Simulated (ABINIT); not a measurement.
# RbPbCl3 (Pm-3m): changed settings of a GW run in ABINIT

What do changed inputs do to GW on RbPbCl3 (Pm-3m)?

Method: LDA and many-body steps on it, plane waves, in ABINIT 10.8.3.

## (1) The starting structure

Symmetry: Pm-3m, No. 221, cubic system. The conventional cell has a = 5.723 Å, b = 5.723 Å, c = 5.723 Å, α = 90.00°, β = 90.00°, γ = 90.00°. Nearest to Rb lie 12 Cl at 4.05 Å. Pb has 6 Cl at 2.86 Å nearest. Nearest to Cl lie 2 Pb at 2.86 Å and 4 Rb at 4.05 Å. Farther neighbours and most contacts between anions are not listed.

The cell and positions are those that the Materials Project relaxed with its own functionals (PBE, PBE+U or r2SCAN), kept fixed. Spin-orbit coupling is left out unless a step names it.

## (2) Screening, 2×2×2 mesh, 85 bands, screening to 87.1 eV

This step: ABINIT 10.8.3; RPA screening on LDA, plane waves, norm-conserving pseudopotentials.

The RPA dielectric matrix is built and inverted for each q.

run.abi reads:

```
acell 3*1.0 Angstrom
rprim 
  5.723076000000 0.000000000000 0.000000000000
  0.000000000000 5.723076000000 0.000000000000
  0.000000000000 0.000000000000 5.723076000000
ntypat 3
znucl 37 82 17
natom 5
typat 1 2 3 3 3
xred 
  0.500000000000 0.500000000000 0.500000000000
  -0.000000000000 -0.000000000000 -0.000000000000
  0.500000000000 -0.000000000000 -0.000000000000
  -0.000000000000 0.500000000000 -0.000000000000
  -0.000000000000 -0.000000000000 0.500000000000
pp_dirpath "pseudos"
pseudos "Rb.upf, Pb.upf, Cl.upf"
ecut 24
ngkpt 2 2 2
nshiftk 1
shiftk 0 0 0
kptopt 1
chksymbreak 0
istwfk *1
occopt 1
irdwfk 1
optdriver 3
nband 85
ecuteps 3.2
inclvkb 2
awtr 1
symchi 1
indata_prefix "in"
outdata_prefix "out"
tmpdata_prefix "tmp"
```

The run is started by

```bash
$ OMP_NUM_THREADS=1 mpirun -n 4 abinit run.abi > log
```

The program printed:

```text
.Version 10.8.3 of ABINIT. v10.8.2 released Aug 2026.

 Symmetries : space group Pm -3 m (#221); Bravais cP (primitive cubic)
[... echo of the input left out ...]
== DATASET  1 ==================================================================
-   mpi_nproc: 4, omp_nthreads: 1 (-1 if OMP is not activated)

--- !DatasetInfo
iteration_state: {dtset: 1, }
dimensions: {natom: 5, nkpt: 4, mband: 85, nsppol: 1, nspinor: 1, nspden: 1, mpw: 7123, }
cutoff_energies: {ecut:  24.0, pawecutdg:  -1.0, }
electrons: {nelect:   4.40000000E+01, charge:   0.00000000E+00, occopt:   1.00000000E+00, tsmear:   1.00000000E-02, }

 SCREENING: Calculation of the susceptibility and dielectric matrices

 Based on a program developped by R.W. Godby, V. Olevano, G. Onida, and L. Reining.
 Incorporated in ABINIT by V. Olevano, G.-M. Rignanese, and M. Torrent.
.Using double precision arithmetic ; gwpc =  8

[... cell and pseudopotentials left out ...]
--------------------------------------------------------------------------------

 ==== K-mesh for the wavefunctions ====
 Number of points in the irreducible wedge :     4
[... list of points left out ...]
 Together with 48 symmetry operations and time-reversal symmetry
 yields     8 points in the full Brillouin Zone.

 ==== Q-mesh for the screening function ====
 Number of points in the irreducible wedge :     4
[... list of points left out ...]
 Together with 48 symmetry operations and time-reversal symmetry
 yields     8 points in the full Brillouin Zone.

 setmesh: FFT mesh size selected  =    36x   36x   36
          total number of points  =        46656

 vcoul_init : cutoff-mode = AUXILIARY_FUNCTION
 q-points for optical limit:   1
     1)      0.000010    0.000020    0.000030

- screening: taking advantage of time-reversal symmetry
- Maximum band index for partially occupied states nbvw = 22
- Remaining bands to be divided among processors   nbcw = 63
- Number of bands treated by each node ~15

 Number of electrons calculated from density =   44.0000; Expected =   44.0000
 average of density, n =  0.034783
 r_s =    1.9004
 omega_plasma =   17.9903 [eV]

 calculating chi0 at frequencies [eV] :
  1    0.000000E+00    0.000000E+00
  2    0.000000E+00    1.799034E+01

--------------------------------------------------------------------------------
  q-point number  1        q = ( 0.000000, 0.000000, 0.000000) [r.l.u.]
--------------------------------------------------------------------------------
[... chi0 elements left out ...]
 For q-point:  0.000010 0.000020 0.000030
  dielectric constant =   6.6660
  dielectric constant without local fields =   7.6332

  Average fulfillment of the sum rule on Im[epsilon] for q-point    1 :     49.59  [%]
[... wings left out ...]
  q-point number  2        q = ( 0.500000, 0.000000, 0.000000) [r.l.u.]
--------------------------------------------------------------------------------
[... chi0 elements left out ...]
  Average fulfillment of the sum rule on Im[epsilon] for q-point    2 :     59.35  [%]

 [... 2 further q-points ...]
```

Run time: 14 s. Hardware: 4 MPI ranks of Arm Neoverse V2, shared host; peak memory 1 GiB.

This step gave:

| Item | Value |
| --- | --- |
| ε∞ with local fields, on this mesh, along the program's q direction | 6.666 |
| the same without local fields | 7.633 |
| plasma frequency | 17.99 eV |
| plane waves in the screening matrix | 341 |

Local fields lower ε∞ by 13 %. On a Γ-centred mesh this coarse the value itself is usually too large, while a short band sum pulls it down.

## (3) Base

The self-energy is evaluated for the states that the input lists, and the levels follow from it, in one-shot runs by the linearised quasiparticle equation.

This step: G0W0 on LDA, plane waves, norm-conserving pseudopotentials.

run.abi: that of step 2 with these lines changed.

```diff
@@ -26,8 +26,17 @@
 irdwfk 1
-optdriver 3
+optdriver 4
 nband 85
+gwcalctyp 0
+ecutsigx 24
+symsigma 1
+nkptgw 2
+kptgw 
+  0.5000000000 0.5000000000 0.5000000000
+  0.0000000000 0.0000000000 0.0000000000
+bdgw 
+  19 25
+  20 25
 ecuteps 3.2
-inclvkb 2
-awtr 1
-symchi 1
+irdscr 1
+ppmodel 1
 indata_prefix "in"
```

The program printed:

```text
.Version 10.8.3 of ABINIT. v10.8.2 released Aug 2026.

 Symmetries : space group Pm -3 m (#221); Bravais cP (primitive cubic)
[... echo of the input left out ...]
== DATASET  1 ==================================================================
-   mpi_nproc: 4, omp_nthreads: 1 (-1 if OMP is not activated)

--- !DatasetInfo
iteration_state: {dtset: 1, }
dimensions: {natom: 5, nkpt: 4, mband: 85, nsppol: 1, nspinor: 1, nspden: 1, mpw: 7123, }
cutoff_energies: {ecut:  24.0, pawecutdg:  -1.0, }
electrons: {nelect:   4.40000000E+01, charge:   0.00000000E+00, occopt:   1.00000000E+00, tsmear:   1.00000000E-02, }

 SIGMA: Calculation of the GW corrections

 Based on a program developped by R.W. Godby, V. Olevano, G. Onida, and L. Reining.
 Incorporated in ABINIT by V. Olevano, G.-M. Rignanese, and M. Torrent.
.Using double precision arithmetic ; gwpc =  8

[... cell and pseudopotentials left out ...]
--------------------------------------------------------------------------------

 ==== K-mesh for the wavefunctions ====
 Number of points in the irreducible wedge :     4
[... list of points left out ...]
 Together with 48 symmetry operations and time-reversal symmetry
 yields     8 points in the full Brillouin Zone.

 ==== Q-mesh for screening function ====
 Number of points in the irreducible wedge :     4
[... list of points left out ...]
 Together with 48 symmetry operations and time-reversal symmetry
 yields     8 points in the full Brillouin Zone.

 vcoul_init : cutoff-mode = AUXILIARY_FUNCTION
 q-points for optical limit:   1
     1)      0.000010    0.000020    0.000030
 setmesh: FFT mesh size selected  =    48x   48x   48
          total number of points  =       110592

 Number of electrons calculated from density =   44.0000; Expected =   44.0000
 average of density, n =  0.034783
 r_s =    1.9004
 omega_plasma =   17.9903 [eV]

 === KS Band Gaps ===
  >>>> For spin  1
   Minimum direct gap =   2.0128 [eV], located at k-point      :   0.5000  0.5000  0.5000
   Fundamental gap    =   2.0128 [eV], Top of valence bands at :   0.5000  0.5000  0.5000
                                       Bottom of conduction at :   0.5000  0.5000  0.5000
 SIGMA fundamental parameters:
 PLASMON POLE MODEL  1
 number of plane-waves for SigmaX                 7123
 number of plane-waves for SigmaC and W            341
 number of plane-waves for wavefunctions          7123
 number of bands                                    85
 number of independent spin polarizations            1
 number of spinorial components                      1
 number of k-points in IBZ                           4
 number of q-points in IBZ                           4
 number of symmetry operations                      48
 number of k-points in BZ                            8
 number of q-points in BZ                            8
 number of frequencies for dSigma/dE                 9
 frequency step for dSigma/dE [eV]                0.25
 number of omega for Sigma on real axis              0
 max omega for Sigma on real axis  [eV]           0.00
 zcut for avoiding poles [eV]                     0.10

 EPSILON^-1 parameters (SCR file):
 dimension of the eps^-1 matrix on file            341
 dimension of the eps^-1 matrix used               341
 number of plane-waves for wavefunctions          7123
 number of bands                                    85
 number of q-points in IBZ                           4
 number of frequencies                               2
 number of real frequencies                          1
 number of imag frequencies                          1

 matrix elements of self-energy operator (all in [eV])

 Perturbative Calculation

--- !SelfEnergy_ee
iteration_state: {dtset: 1, }
kpoint     : [   0.500,    0.500,    0.500, ]
spin       : 1
KS_gap     :    2.013
QP_gap     :    3.463
Delta_QP_KS:    1.450
data: !SigmaeeData |
     Band     E0 <VxcDFT>   SigX SigC(E0)      Z dSigC/dE  Sig(E)    E-E0       E
       19  -1.514 -14.025 -18.362   3.392   0.767  -0.303 -14.750  -0.725  -2.238
       20  -1.514 -14.025 -18.362   3.392   0.767  -0.303 -14.750  -0.725  -2.238
       21  -1.514 -14.025 -18.362   3.392   0.767  -0.303 -14.750  -0.725  -2.238
       22   0.175 -15.139 -17.803   2.263   0.787  -0.270 -15.454  -0.316  -0.140
       23   2.188 -10.177  -6.456  -2.331   0.816  -0.225  -9.042   1.135   3.323
       24   2.188 -10.177  -6.456  -2.331   0.816  -0.225  -9.042   1.135   3.323
[...]
--- !SelfEnergy_ee
iteration_state: {dtset: 1, }
kpoint     : [   0.000,    0.000,    0.000, ]
spin       : 1
KS_gap     :    4.912
QP_gap     :    6.584
Delta_QP_KS:    1.672
data: !SigmaeeData |
     Band     E0 <VxcDFT>   SigX SigC(E0)      Z dSigC/dE  Sig(E)    E-E0       E
[...]
23   3.042  -6.405  -2.399  -2.877   0.844  -0.185  -5.453   0.952   3.995
       24   5.142  -6.575  -2.425  -2.744   0.845  -0.183  -5.387   1.188   6.330
       25   5.142  -6.575  -2.425  -2.744   0.845  -0.183  -5.387   1.188   6.330

== END DATASET(S) ==============================================================
================================================================================

 -outvars: echo values of variables after computation  --------
           etotal      0.0000000000E+00
            nband          85
             nkpt           4
          spgroup         221
 [... the other variables as echoed above ...]

 Calculation completed.
```

Wall time 8.8 s (4 MPI ranks); peak memory 0.89 GiB; 35 s of CPU time.

Numbers from this step:

| Property | Result |
| --- | --- |
| G0W0 gap on the points computed | 3.463 eV |
| starting gap on the mesh | 2.013 eV |
| k of the valence top | 0.5, 0.5, 0.5 |
| k of the conduction bottom | 0.5, 0.5, 0.5 |
| Z at the valence top | 0.787 |
| Z at the conduction bottom | 0.816 |
| least direct G0W0 gap on the computed points | 3.463 eV |

The gap on the mesh goes from 2.01 eV to 3.46 eV, a correction of +1.45 eV.

## (4) Broadening of the poles

run.abi: that of step 3 with these lines changed.

```diff
@@ -41,2 +41,3 @@
 ppmodel 1
+zcut 0.01 eV
 indata_prefix "in"
```

The program printed:

```text
.Version 10.8.3 of ABINIT. v10.8.2 released Aug 2026.

 Symmetries : space group Pm -3 m (#221); Bravais cP (primitive cubic)
[... echo of the input left out ...]
== DATASET  1 ==================================================================
-   mpi_nproc: 4, omp_nthreads: 1 (-1 if OMP is not activated)

--- !DatasetInfo
iteration_state: {dtset: 1, }
dimensions: {natom: 5, nkpt: 4, mband: 85, nsppol: 1, nspinor: 1, nspden: 1, mpw: 7123, }
cutoff_energies: {ecut:  24.0, pawecutdg:  -1.0, }
electrons: {nelect:   4.40000000E+01, charge:   0.00000000E+00, occopt:   1.00000000E+00, tsmear:   1.00000000E-02, }

 SIGMA: Calculation of the GW corrections

 Based on a program developped by R.W. Godby, V. Olevano, G. Onida, and L. Reining.
 Incorporated in ABINIT by V. Olevano, G.-M. Rignanese, and M. Torrent.
.Using double precision arithmetic ; gwpc =  8

[... cell and pseudopotentials left out ...]
--------------------------------------------------------------------------------

 ==== K-mesh for the wavefunctions ====
 Number of points in the irreducible wedge :     4
[... list of points left out ...]
 Together with 48 symmetry operations and time-reversal symmetry
 yields     8 points in the full Brillouin Zone.

 ==== Q-mesh for screening function ====
 Number of points in the irreducible wedge :     4
[... list of points left out ...]
 Together with 48 symmetry operations and time-reversal symmetry
 yields     8 points in the full Brillouin Zone.

 vcoul_init : cutoff-mode = AUXILIARY_FUNCTION
 q-points for optical limit:   1
     1)      0.000010    0.000020    0.000030
 setmesh: FFT mesh size selected  =    48x   48x   48
          total number of points  =       110592

 Number of electrons calculated from density =   44.0000; Expected =   44.0000
[...]
number of omega for Sigma on real axis              0
 max omega for Sigma on real axis  [eV]           0.00
 zcut for avoiding poles [eV]                     0.01

 EPSILON^-1 parameters (SCR file):
 dimension of the eps^-1 matrix on file            341
 dimension of the eps^-1 matrix used               341
 number of plane-waves for wavefunctions          7123
 number of bands                                    85
 number of q-points in IBZ                           4
 number of frequencies                               2
 number of real frequencies                          1
 number of imag frequencies                          1

 matrix elements of self-energy operator (all in [eV])

 Perturbative Calculation

--- !SelfEnergy_ee
iteration_state: {dtset: 1, }
kpoint     : [   0.500,    0.500,    0.500, ]
spin       : 1
KS_gap     :    2.013
QP_gap     :    3.463
Delta_QP_KS:    1.450
data: !SigmaeeData |
     Band     E0 <VxcDFT>   SigX SigC(E0)      Z dSigC/dE  Sig(E)    E-E0       E
       19  -1.514 -14.025 -18.362   3.392   0.767  -0.303 -14.750  -0.725  -2.238
       20  -1.514 -14.025 -18.362   3.392   0.767  -0.303 -14.750  -0.725  -2.238
       21  -1.514 -14.025 -18.362   3.392   0.767  -0.303 -14.750  -0.725  -2.238
[...]
--- !SelfEnergy_ee
iteration_state: {dtset: 1, }
kpoint     : [   0.000,    0.000,    0.000, ]
spin       : 1
KS_gap     :    4.912
QP_gap     :    6.584
Delta_QP_KS:    1.672
data: !SigmaeeData |
     Band     E0 <VxcDFT>   SigX SigC(E0)      Z dSigC/dE  Sig(E)    E-E0       E
[...]
24   5.142  -6.575  -2.425  -2.744   0.845  -0.183  -5.387   1.188   6.330
       25   5.142  -6.575  -2.425  -2.744   0.845  -0.183  -5.387   1.188   6.330

== END DATASET(S) ==============================================================
================================================================================

 -outvars: echo values of variables after computation  --------
           etotal      0.0000000000E+00
            nband          85
             nkpt           4
          spgroup         221
 [... the other variables as echoed above ...]

 Calculation completed.
```

It took 8.9 s on 4 MPI ranks; peak memory 0.89 GiB; 35 s of CPU time.

Numbers from this step:

```
G0W0 gap on the points computed              : 3.463 eV
starting gap on the mesh                     : 2.013 eV
k of the valence top                         : 0.5, 0.5, 0.5
k of the conduction bottom                   : 0.5, 0.5, 0.5
Z at the valence top                         : 0.787
Z at the conduction bottom                   : 0.816
least direct G0W0 gap on the computed points : 3.463 eV
```

Against G0W0 in ABINIT (2×2×2 mesh, 85 bands, screening to 87.1 eV, Godby-Needs plasmon pole), the gap moves by +0.000 eV.

## (5) No symmetry in the self-energy

run.abi: that of step 4 with these lines changed.

```diff
@@ -30,3 +30,3 @@
 ecutsigx 24
-symsigma 1
+symsigma 0
 nkptgw 2
@@ -41,3 +41,2 @@
 ppmodel 1
-zcut 0.01 eV
 indata_prefix "in"
```

The program printed:

```text
.Version 10.8.3 of ABINIT. v10.8.2 released Aug 2026.

 Symmetries : space group Pm -3 m (#221); Bravais cP (primitive cubic)
[... echo of the input left out ...]
== DATASET  1 ==================================================================
-   mpi_nproc: 4, omp_nthreads: 1 (-1 if OMP is not activated)

--- !DatasetInfo
iteration_state: {dtset: 1, }
dimensions: {natom: 5, nkpt: 4, mband: 85, nsppol: 1, nspinor: 1, nspden: 1, mpw: 7123, }
cutoff_energies: {ecut:  24.0, pawecutdg:  -1.0, }
[...]
Band     E0 <VxcDFT>   SigX SigC(E0)      Z dSigC/dE  Sig(E)    E-E0       E
[...]
24   5.142  -6.575  -2.425  -2.744   0.845  -0.183  -5.387   1.188   6.330
       25   5.142  -6.575  -2.425  -2.744   0.845  -0.183  -5.387   1.188   6.330

== END DATASET(S) ==============================================================
================================================================================

 -outvars: echo values of variables after computation  --------
           etotal      0.0000000000E+00
            nband          85
             nkpt           4
          spgroup         221
 [... the other variables as echoed above ...]

 Calculation completed.
```

It took 15 s on 4 MPI ranks; peak memory 0.9 GiB.

Numbers from this step:

```yaml
g0w0_gap_on_the_points_computed: 3.463 eV
starting_gap_on_the_mesh: 2.013 eV
k_of_the_valence_top: 0.5, 0.5, 0.5
k_of_the_conduction_bottom: 0.5, 0.5, 0.5
least_direct_g0w0_gap_on_the_computed_points: 3.463 eV
```

Against G0W0 in ABINIT (2×2×2 mesh, 85 bands, screening to 87.1 eV, Godby-Needs plasmon pole), the gap moves by +0.000 eV.

(Part 1 of 3 ends here.)

[Paths, hosts, dates, memory and timing lines, banners, echoed tables and standing remarks are left out of the program output.]

[Logs are printed without paths, hosts, clocks, repeated set-up lines and the standing remarks that a program may print on its own settings, such as how far it seeks lower states.]

[Runs of the session that timed out or met a known fault of the program may be left out.]

[Hosts, paths, dates, database ids (printed as entryN), source tags and the programs' standing remarks are cut or masked in the printed files.]

[G0W0 gaps are taken among the corrected bands and points alone; a level outside them can change the order at an edge.]

[Where the unnamed code stands beside ABINIT at settings called matched, ABINIT's density can come from a denser mesh and the files from another edition; pairs whose starting gaps differed by over 0.03 eV were left out, so agreement reads better than it is.]
